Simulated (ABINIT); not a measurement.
# Quasiparticle gap of PbBrCl (P4/nmm) in ABINIT, part 2 of 3

Aim: the G0W0 gap of PbBrCl (P4/nmm) on LDA, step by step.

ABINIT 10.8.3; LDA and many-body steps on it, plane waves. Known limits of the many-body steps: not at the basis limit; no spin-orbit coupling; coarse k mesh.

So far. Step 2 (Ground state): The gap is indirect, with the least direct gap 0.14 eV higher.

### 3. Bands along the symmetry lines

Level of this step: DFT, LDA, plane waves, norm-conserving pseudopotentials (ABINIT).

The cheap functional maps the bands first; the places of the edges decide which points the dearer methods must see.

Contents of run.abi:

```
acell 3*1.0 Angstrom
rprim 
  4.703055000000 0.000000000000 0.000000000000
  0.000000000000 4.703055000000 0.000000000000
  0.000000000000 0.000000000000 7.902407000000
ntypat 3
znucl 82 35 17
natom 6
typat 1 1 2 2 3 3
xred 
  0.500000000000 0.000000000000 0.766938000000
  0.000000000000 0.500000000000 0.233062000000
  0.000000000000 0.500000000000 0.635174000000
  0.500000000000 0.000000000000 0.364826000000
  0.000000000000 0.000000000000 0.000000000000
  0.500000000000 0.500000000000 0.000000000000
pp_dirpath "pseudos"
pseudos "Pb.upf, Br.upf, Cl.upf"
ecut 34
iscf -2
irdden 1
kptopt 0
nkpt 75
kpt 
  0.00000000 0.00000000 0.00000000
  0.00000000 0.06250000 0.00000000
  0.00000000 0.12500000 0.00000000
  0.00000000 0.18750000 0.00000000
  0.00000000 0.25000000 0.00000000
  0.00000000 0.31250000 0.00000000
  0.00000000 0.37500000 0.00000000
  0.00000000 0.43750000 0.00000000
  0.00000000 0.50000000 0.00000000
  0.06250000 0.50000000 0.00000000
  0.12500000 0.50000000 0.00000000
  0.18750000 0.50000000 0.00000000
  0.25000000 0.50000000 0.00000000
  0.31250000 0.50000000 0.00000000
  0.37500000 0.50000000 0.00000000
  0.43750000 0.50000000 0.00000000
  0.50000000 0.50000000 0.00000000
  0.43750000 0.43750000 0.00000000
  0.37500000 0.37500000 0.00000000
  0.31250000 0.31250000 0.00000000
  0.25000000 0.25000000 0.00000000
  0.18750000 0.18750000 0.00000000
  0.12500000 0.12500000 0.00000000
  0.06250000 0.06250000 0.00000000
  0.00000000 0.00000000 0.00000000
  0.00000000 0.00000000 0.06250000
  0.00000000 0.00000000 0.12500000
  0.00000000 0.00000000 0.18750000
  0.00000000 0.00000000 0.25000000
  0.00000000 0.00000000 0.31250000
  0.00000000 0.00000000 0.37500000
  0.00000000 0.00000000 0.43750000
  0.00000000 0.00000000 0.50000000
  0.00000000 0.06250000 0.50000000
  0.00000000 0.12500000 0.50000000
  0.00000000 0.18750000 0.50000000
  0.00000000 0.25000000 0.50000000
  0.00000000 0.31250000 0.50000000
  0.00000000 0.37500000 0.50000000
  0.00000000 0.43750000 0.50000000
  0.00000000 0.50000000 0.50000000
  0.06250000 0.50000000 0.50000000
  0.12500000 0.50000000 0.50000000
  0.18750000 0.50000000 0.50000000
  0.25000000 0.50000000 0.50000000
  0.31250000 0.50000000 0.50000000
  0.37500000 0.50000000 0.50000000
  0.43750000 0.50000000 0.50000000
  0.50000000 0.50000000 0.50000000
  0.43750000 0.43750000 0.50000000
  0.37500000 0.37500000 0.50000000
  0.31250000 0.31250000 0.50000000
  0.25000000 0.25000000 0.50000000
  0.18750000 0.18750000 0.50000000
  0.12500000 0.12500000 0.50000000
  0.06250000 0.06250000 0.50000000
  0.00000000 0.00000000 0.50000000
  0.00000000 0.50000000 0.00000000
  0.00000000 0.50000000 0.06250000
  0.00000000 0.50000000 0.12500000
  0.00000000 0.50000000 0.18750000
  0.00000000 0.50000000 0.25000000
  0.00000000 0.50000000 0.31250000
  0.00000000 0.50000000 0.37500000
  0.00000000 0.50000000 0.43750000
  0.00000000 0.50000000 0.50000000
  0.50000000 0.50000000 0.00000000
  0.50000000 0.50000000 0.06250000
  0.50000000 0.50000000 0.12500000
  0.50000000 0.50000000 0.18750000
  0.50000000 0.50000000 0.25000000
  0.50000000 0.50000000 0.31250000
  0.50000000 0.50000000 0.37500000
  0.50000000 0.50000000 0.43750000
  0.50000000 0.50000000 0.50000000
istwfk *1
nband 53
nbdbuf 2
tolwfr 1e-08
nstep 40
prtwf 0
prtvol 0
indata_prefix "in"
outdata_prefix "out"
tmpdata_prefix "tmp"
```

The run is started by

```console
> OMP_NUM_THREADS=1 mpirun -n 4 abinit run.abi > log
```

Numbers of over 12 decimals in the logs are rounded to 6 here.

Log:

```text
.Version 10.8.3 of ABINIT. v10.8.2 released Aug 2026.

 Symmetries : space group P4/n m m (#129); Bravais tP (primitive tetrag.)
[... echo of the input left out ...]
== DATASET  1 ==================================================================
-   mpi_nproc: 4, omp_nthreads: 1 (-1 if OMP is not activated)

--- !DatasetInfo
iteration_state: {dtset: 1, }
dimensions: {natom: 6, nkpt: 75, mband: 53, nsppol: 1, nspinor: 1, nspden: 1, mpw: 11248, }
cutoff_energies: {ecut:  34.0, pawecutdg:  -1.0, }
electrons: {nelect:   9.20000000E+01, charge:   0.00000000E+00, occopt:   1.00000000E+00, tsmear:   1.00000000E-02, }

 Real(R)+Recip(G) space primitive vectors, cartesian coordinates (Bohr,Bohr^-1):
 R(1)=  8.8874859  0.0000000  0.0000000  G(1)=  0.1125178  0.0000000  0.0000000
 R(2)=  0.0000000  8.8874859  0.0000000  G(2)=  0.0000000  0.1125178  0.0000000
 R(3)=  0.0000000  0.0000000 14.9333850  G(3)=  0.0000000  0.0000000  0.0669641
 Unit cell volume ucvol=  1.1795493E+03 bohr^3
 Angles (23,13,12)=  9.00000000E+01  9.00000000E+01  9.00000000E+01 degrees

 getcut: wavevector=  0.0000  0.0000  0.0000  ngfft=  48  48  80
         ecut(hartree)=     34.000   => boxcut(ratio)=   2.04093

--- Pseudopotential description ------------------------------------------------
- Pb Generated using ONCVPSP code by D. R. Hamann
- 82.00000  22.00000  180309                  znucl, zion, pspdat
12 -1012 2 -1 1638                            pspcod,pspxc,lmax,lloc,mmax
     nproj     2     2     2
  pspatm : epsatm=   27.30978712
         --- l  ekb(1:nproj) -->
             0   16.851372    2.162897
             1    7.374276    1.238028
             2    3.349308    0.414357
 pspatm: atomic psp has been read  and splines computed

- Br Generated using ONCVPSP code by D. R. Hamann
- 35.00000  17.00000  201210                  znucl, zion, pspdat
12 -1012 2 -1 1084                            pspcod,pspxc,lmax,lloc,mmax
     nproj     2     2     2
  pspatm : epsatm=   31.36108882
         --- l  ekb(1:nproj) -->
[...]
pspatm: atomic psp has been read  and splines computed

- Cl Generated using ONCVPSP code by D. R. Hamann
- 17.00000   7.00000  180309                  znucl, zion, pspdat
12 -1012 2 -1 1016                            pspcod,pspxc,lmax,lloc,mmax
     nproj     2     2     2
  pspatm : epsatm=    8.88507506
         --- l  ekb(1:nproj) -->
[...]
pspatm: atomic psp has been read  and splines computed

--------------------------------------------------------------------------------

================================================================================
 prteigrs : about to open file out_EIG
 Non-SCF case, kpt    1 (  0.00000  0.00000  0.00000), residuals and eigenvalues=
  4.79E-09  4.64E-09  2.62E-09  4.26E-09  3.74E-09  7.23E-09  2.62E-09  5.05E-09
  5.36E-09  2.21E-09  1.21E-09  2.69E-09  1.47E-09  6.18E-09  1.99E-09  6.88E-09
[...]
1.5891E-03  1.5891E-03  5.3994E-02  5.3994E-02  5.6723E-02  5.6723E-02
  6.1208E-02  6.1208E-02  8.5593E-02  8.5593E-02  2.3663E-01  2.3663E-01
[...]
--- !ResultsGS
iteration_state: {dtset: 1, }
comment   : Summary of ground state results
lattice_vectors:
- [  8.8874859,   0.0000000,   0.0000000, ]
- [  0.0000000,   8.8874859,   0.0000000, ]
- [  0.0000000,   0.0000000,  14.9333850, ]
lattice_lengths: [   8.88749,    8.88749,   14.93338, ]
lattice_angles: [ 90.000,  90.000,  90.000, ] # degrees, (23, 13, 12)
lattice_volume:   1.1795493E+03
convergence: {deltae:  0.000E+00, res2:  0.000E+00, residm:  9.999E-09, diffor:  0.000E+00, }
etotal    :  -7.32323852E+02
entropy   :   0.00000000E+00
fermie    :   9.48618493E-02
cartesian_stress_tensor: null
pressure_GPa: null
xred      :
- [  5.0000E-01,   0.0000E+00,   7.6694E-01, Pb]
- [  0.0000E+00,   5.0000E-01,   2.3306E-01, Pb]
- [  0.0000E+00,   5.0000E-01,   6.3517E-01, Br]
- [  5.0000E-01,   0.0000E+00,   3.6483E-01, Br]
- [  0.0000E+00,   0.0000E+00,   0.0000E+00, Cl]
- [  5.0000E-01,   5.0000E-01,   0.0000E+00, Cl]
cartesian_forces: null
force_length_stats: {min: null, max: null, mean: null, }

 Integrated electronic density in atomic spheres:
 ------------------------------------------------
 Atom  Sphere_radius  Integrated_density
[...]
================================================================================

 ----iterations are completed or convergence reached----

 Mean square residual over all n,k,spin=   52.130E-10; max=  99.994E-10
 reduced coordinates (array xred) for    6 atoms
[...]
0.000000000000      0.000000000000      0.000000000000
       0.500000000000      0.500000000000      0.000000000000

 cartesian coordinates (angstrom) at end:
    1      2.351527     0.000000     6.060656
    2      0.000000     2.351527     1.841751
    3      0.000000     2.351527     5.019403
    4      2.351527     0.000000     2.883004
    5      0.000000     0.000000     0.000000
    6      2.351527     2.351527     0.000000
 length scales=  1.889726125908  1.889726125908  1.889726125908 bohr
              =  1.000000000000  1.000000000000  1.000000000000 angstroms
 prteigrs : about to open file out_EIG
 Eigenvalues (hartree) for nkpt=  75  k points:
 kpt#   1, nband= 53, wtk=  1.00000, kpt=  0.0000  0.0000  0.0000 (reduced coord)
[...]
kpt#   2, nband= 53, wtk=  1.00000, kpt=  0.0000  0.0625  0.0000 (reduced coord)
[...]
kpt#   3, nband= 53, wtk=  1.00000, kpt=  0.0000  0.1250  0.0000 (reduced coord)
[...]
kpt#  74, nband= 53, wtk=  1.00000, kpt=  0.5000  0.5000  0.4375 (reduced coord)
[...]
0.28525    0.28525    0.30127    0.30127    0.42646
 kpt#  75, nband= 53, wtk=  1.00000, kpt=  0.5000  0.5000  0.5000 (reduced coord)
[...]
-0.16318   -0.16318   -0.02353   -0.02353    0.00159    0.00159    0.05399    0.05399
   0.05672    0.05672    0.06121    0.06121    0.08559    0.08559    0.23663    0.23663
   0.28625    0.28625    0.30184    0.30184    0.42750

== END DATASET(S) ==============================================================
================================================================================

 -outvars: echo values of variables after computation  --------
            nband          53
             nkpt          75
          spgroup         129
 [... the other variables as echoed above ...]

 Calculation completed.
```

Elapsed: 3.9 min, on 4 MPI ranks of Arm Neoverse V1, shared host; peak memory 1 GiB.

Numbers from this step:

```
gap                        : 2.894 eV
k of the valence top       : 0, 0, 0.5
k of the conduction bottom : 0.3125, 0.3125, 0.5
least direct gap           : 3.085 eV
```

The gap is 2.894 eV, −0.053 eV from the run before at this level.

Electronic bands along the path, in eV, zero at the top of the highest filled band:

```csv
point,band 43,band 44,band 45,band 46,band 47,band 48,band 49,band 50
Γ,-0.74,-0.53,-0.53,-0.52,3.83,3.92,3.92,4.06
halfway,-0.56,-0.48,-0.23,-0.16,3.23,3.64,4.27,4.61
X,-0.51,-0.51,-0.22,-0.22,3.53,3.53,3.73,3.73
halfway,-0.31,-0.31,-0.17,-0.17,4.04,4.04,4.31,4.31
M,-0.19,-0.19,-0.11,-0.11,4.21,4.21,4.50,4.50
halfway,-0.48,-0.47,-0.26,-0.12,3.13,4.05,4.58,4.61
Γ,-0.74,-0.53,-0.53,-0.52,3.83,3.92,3.92,4.06
halfway,-0.53,-0.39,-0.39,-0.35,3.47,3.70,4.09,4.09
Z,-0.28,-0.28,-0.24,0.00,3.14,3.32,4.37,4.37
halfway,-0.41,-0.32,-0.32,-0.08,3.62,3.99,4.16,4.16
R,-0.54,-0.54,-0.13,-0.13,3.27,3.27,3.89,3.89
halfway,-0.50,-0.50,-0.35,-0.35,3.35,3.35,4.82,4.82
A,-0.92,-0.92,-0.25,-0.25,3.86,3.86,5.21,5.21
halfway,-0.48,-0.47,-0.31,-0.14,2.95,4.11,4.26,4.50
Z,-0.28,-0.28,-0.24,0.00,3.14,3.32,4.37,4.37
jump to X,-0.51,-0.51,-0.22,-0.22,3.53,3.53,3.73,3.73
halfway,-0.49,-0.49,-0.21,-0.21,3.40,3.40,3.81,3.81
R,-0.54,-0.54,-0.13,-0.13,3.27,3.27,3.89,3.89
jump to M,-0.19,-0.19,-0.11,-0.11,4.21,4.21,4.50,4.50
halfway,-0.45,-0.45,-0.25,-0.25,4.00,4.00,4.86,4.86
A,-0.92,-0.92,-0.25,-0.25,3.86,3.86,5.21,5.21
```

### 4. Empty states on the mesh, 2×2×1 mesh, 177 bands

The sums over transitions need many empty states on a uniform mesh; this step solves for them.

Contents of run.abi:

```
acell 3*1.0 Angstrom
rprim 
  4.703055000000 0.000000000000 0.000000000000
  0.000000000000 4.703055000000 0.000000000000
  0.000000000000 0.000000000000 7.902407000000
ntypat 3
znucl 82 35 17
natom 6
typat 1 1 2 2 3 3
xred 
  0.500000000000 0.000000000000 0.766938000000
  0.000000000000 0.500000000000 0.233062000000
  0.000000000000 0.500000000000 0.635174000000
  0.500000000000 0.000000000000 0.364826000000
  0.000000000000 0.000000000000 0.000000000000
  0.500000000000 0.500000000000 0.000000000000
pp_dirpath "pseudos"
pseudos "Pb.upf, Br.upf, Cl.upf"
ecut 34
ngkpt 2 2 1
nshiftk 1
shiftk 0 0 0
kptopt 1
chksymbreak 0
iscf -2
irdden 1
istwfk *1
nband 177
nbdbuf 16
tolwfr 1e-09
nstep 60
prtvol 0
indata_prefix "in"
outdata_prefix "out"
tmpdata_prefix "tmp"
```

The run is started by

```console
> OMP_NUM_THREADS=1 mpirun -n 3 abinit run.abi > log
```

Log:

```text
.Version 10.8.3 of ABINIT. v10.8.2 released Aug 2026.

 Symmetries : space group P4/n m m (#129); Bravais tP (primitive tetrag.)
[... echo of the input left out ...]
== DATASET  1 ==================================================================
-   mpi_nproc: 3, omp_nthreads: 1 (-1 if OMP is not activated)

--- !DatasetInfo
iteration_state: {dtset: 1, }
dimensions: {natom: 6, nkpt: 3, mband: 177, nsppol: 1, nspinor: 1, nspden: 1, mpw: 11227, }
cutoff_energies: {ecut:  34.0, pawecutdg:  -1.0, }
electrons: {nelect:   9.20000000E+01, charge:   0.00000000E+00, occopt:   1.00000000E+00, tsmear:   1.00000000E-02, }

 Real(R)+Recip(G) space primitive vectors, cartesian coordinates (Bohr,Bohr^-1):
 R(1)=  8.8874859  0.0000000  0.0000000  G(1)=  0.1125178  0.0000000  0.0000000
 R(2)=  0.0000000  8.8874859  0.0000000  G(2)=  0.0000000  0.1125178  0.0000000
 R(3)=  0.0000000  0.0000000 14.9333850  G(3)=  0.0000000  0.0000000  0.0669641
 Unit cell volume ucvol=  1.1795493E+03 bohr^3
 Angles (23,13,12)=  9.00000000E+01  9.00000000E+01  9.00000000E+01 degrees

 getcut: wavevector=  0.0000  0.0000  0.0000  ngfft=  48  48  80
         ecut(hartree)=     34.000   => boxcut(ratio)=   2.04093

--- Pseudopotential description ------------------------------------------------
- Pb Generated using ONCVPSP code by D. R. Hamann
- 82.00000  22.00000  180309                  znucl, zion, pspdat
12 -1012 2 -1 1638                            pspcod,pspxc,lmax,lloc,mmax
     nproj     2     2     2
  pspatm : epsatm=   27.30978712
         --- l  ekb(1:nproj) -->
             0   16.851372    2.162897
             1    7.374276    1.238028
             2    3.349308    0.414357
 pspatm: atomic psp has been read  and splines computed

- Br Generated using ONCVPSP code by D. R. Hamann
- 35.00000  17.00000  201210                  znucl, zion, pspdat
12 -1012 2 -1 1084                            pspcod,pspxc,lmax,lloc,mmax
     nproj     2     2     2
  pspatm : epsatm=   31.36108882
         --- l  ekb(1:nproj) -->
[...]
pspatm: atomic psp has been read  and splines computed

- Cl Generated using ONCVPSP code by D. R. Hamann
- 17.00000   7.00000  180309                  znucl, zion, pspdat
12 -1012 2 -1 1016                            pspcod,pspxc,lmax,lloc,mmax
     nproj     2     2     2
  pspatm : epsatm=    8.88507506
         --- l  ekb(1:nproj) -->
[...]
pspatm: atomic psp has been read  and splines computed

--------------------------------------------------------------------------------

================================================================================
 prteigrs : about to open file out_EIG
 Non-SCF case, kpt    1 (  0.00000  0.00000  0.00000), residuals and eigenvalues=
  3.41E-10  3.36E-10  2.72E-10  3.28E-10  1.65E-10  2.01E-10  1.77E-10  1.89E-10
  1.34E-10  1.60E-10  1.29E-10  1.47E-10  9.21E-11  1.65E-10  1.77E-10  1.16E-10
  1.12E-10  1.48E-10  2.74E-10  1.77E-10  9.11E-10  8.18E-10  1.30E-10  6.82E-10
[...]
4.18E-05
 -5.0035E+00 -5.0035E+00 -2.8555E+00 -2.8555E+00 -2.8555E+00 -2.8555E+00
 -2.8545E+00 -2.8545E+00 -2.0734E+00 -2.0734E+00 -2.0734E+00 -2.0734E+00
 -2.0730E+00 -2.0730E+00 -2.0730E+00 -2.0730E+00 -2.0729E+00 -2.0729E+00
[...]
1.5245E+00  1.5314E+00  1.5317E+00  1.5338E+00  1.5338E+00  1.5338E+00
  1.5518E+00  1.5558E+00  1.6137E+00  1.6137E+00  1.6163E+00  1.6163E+00
[...]
prteigrs : prtvol=0 or 1, do not print more k-points.

--- !ResultsGS
iteration_state: {dtset: 1, }
comment   : Summary of ground state results
lattice_vectors:
- [  8.8874859,   0.0000000,   0.0000000, ]
- [  0.0000000,   8.8874859,   0.0000000, ]
- [  0.0000000,   0.0000000,  14.9333850, ]
lattice_lengths: [   8.88749,    8.88749,   14.93338, ]
lattice_angles: [ 90.000,  90.000,  90.000, ] # degrees, (23, 13, 12)
lattice_volume:   1.1795493E+03
convergence: {deltae:  0.000E+00, res2:  0.000E+00, residm:  9.989E-10, diffor:  0.000E+00, }
etotal    :  -7.32323852E+02
entropy   :   0.00000000E+00
fermie    :   9.48618493E-02
cartesian_stress_tensor: null
pressure_GPa: null
xred      :
- [  5.0000E-01,   0.0000E+00,   7.6694E-01, Pb]
- [  0.0000E+00,   5.0000E-01,   2.3306E-01, Pb]
- [  0.0000E+00,   5.0000E-01,   6.3517E-01, Br]
- [  5.0000E-01,   0.0000E+00,   3.6483E-01, Br]
- [  0.0000E+00,   0.0000E+00,   0.0000E+00, Cl]
- [  5.0000E-01,   5.0000E-01,   0.0000E+00, Cl]
cartesian_forces: null
force_length_stats: {min: null, max: null, mean: null, }

 Integrated electronic density in atomic spheres:
 ------------------------------------------------
 Atom  Sphere_radius  Integrated_density
[...]
================================================================================

 ----iterations are completed or convergence reached----

 Mean square residual over all n,k,spin=   48.143E-11; max=  99.887E-11
 reduced coordinates (array xred) for    6 atoms
[...]
0.000000000000      0.000000000000      0.000000000000
       0.500000000000      0.500000000000      0.000000000000

 cartesian coordinates (angstrom) at end:
    1      2.351527     0.000000     6.060656
    2      0.000000     2.351527     1.841751
    3      0.000000     2.351527     5.019403
    4      2.351527     0.000000     2.883004
    5      0.000000     0.000000     0.000000
    6      2.351527     2.351527     0.000000
 length scales=  1.889726125908  1.889726125908  1.889726125908 bohr
              =  1.000000000000  1.000000000000  1.000000000000 angstroms
 prteigrs : about to open file out_EIG
 Eigenvalues (hartree) for nkpt=   3  k points:
 kpt#   1, nband=177, wtk=  0.25000, kpt=  0.0000  0.0000  0.0000 (reduced coord)
[...]
1.51858    1.51858    1.52450    1.53136    1.53174    1.53383    1.53383    1.53385
   1.55180    1.55576    1.61368    1.61368    1.61631    1.61631    1.63602    1.67408
   1.67762
 prteigrs : prtvol=0 or 1, do not print more k-points.

== END DATASET(S) ==============================================================
================================================================================

 -outvars: echo values of variables after computation  --------
            nband         177
             nkpt           3
          spgroup         129
 [... the other variables as echoed above ...]

 Calculation completed.
```

Wall time 96 s (3 MPI ranks); peak memory 0.41 GiB; 4.8 min of CPU time.

Numbers from this step:

* gap: 3.637 eV
* k of the valence top: 0.5, 0.5, 0
* k of the conduction bottom: 0.5, 0, 0
* least direct gap: 3.748 eV
* k points computed: 3
* lowest point of the top converged band, above the valence top: 38.85 eV

On this mesh the gap is 3.637 eV. The earlier step found 2.947 eV, so this mesh misses an edge.

[end of part 2 of 3]

[Paths, hosts, dates, memory and timing lines, banners, echoed tables and standing remarks are left out of the program output.]

[Logs are printed without paths, hosts, clocks, repeated set-up lines and the standing remarks that a program may print on its own settings, such as how far it seeks lower states.]

[Runs of the session that timed out or met a known fault of the program may be left out.]

[Hosts, paths, dates, database ids (printed as entryN), source tags and the programs' standing remarks are cut or masked in the printed files.]

[G0W0 gaps are taken among the corrected bands and points alone; a level outside them can change the order at an edge.]

[Where the unnamed code stands beside ABINIT at settings called matched, ABINIT's density can come from a denser mesh and the files from another edition; pairs whose starting gaps differed by over 0.03 eV were left out, so agreement reads better than it is.]
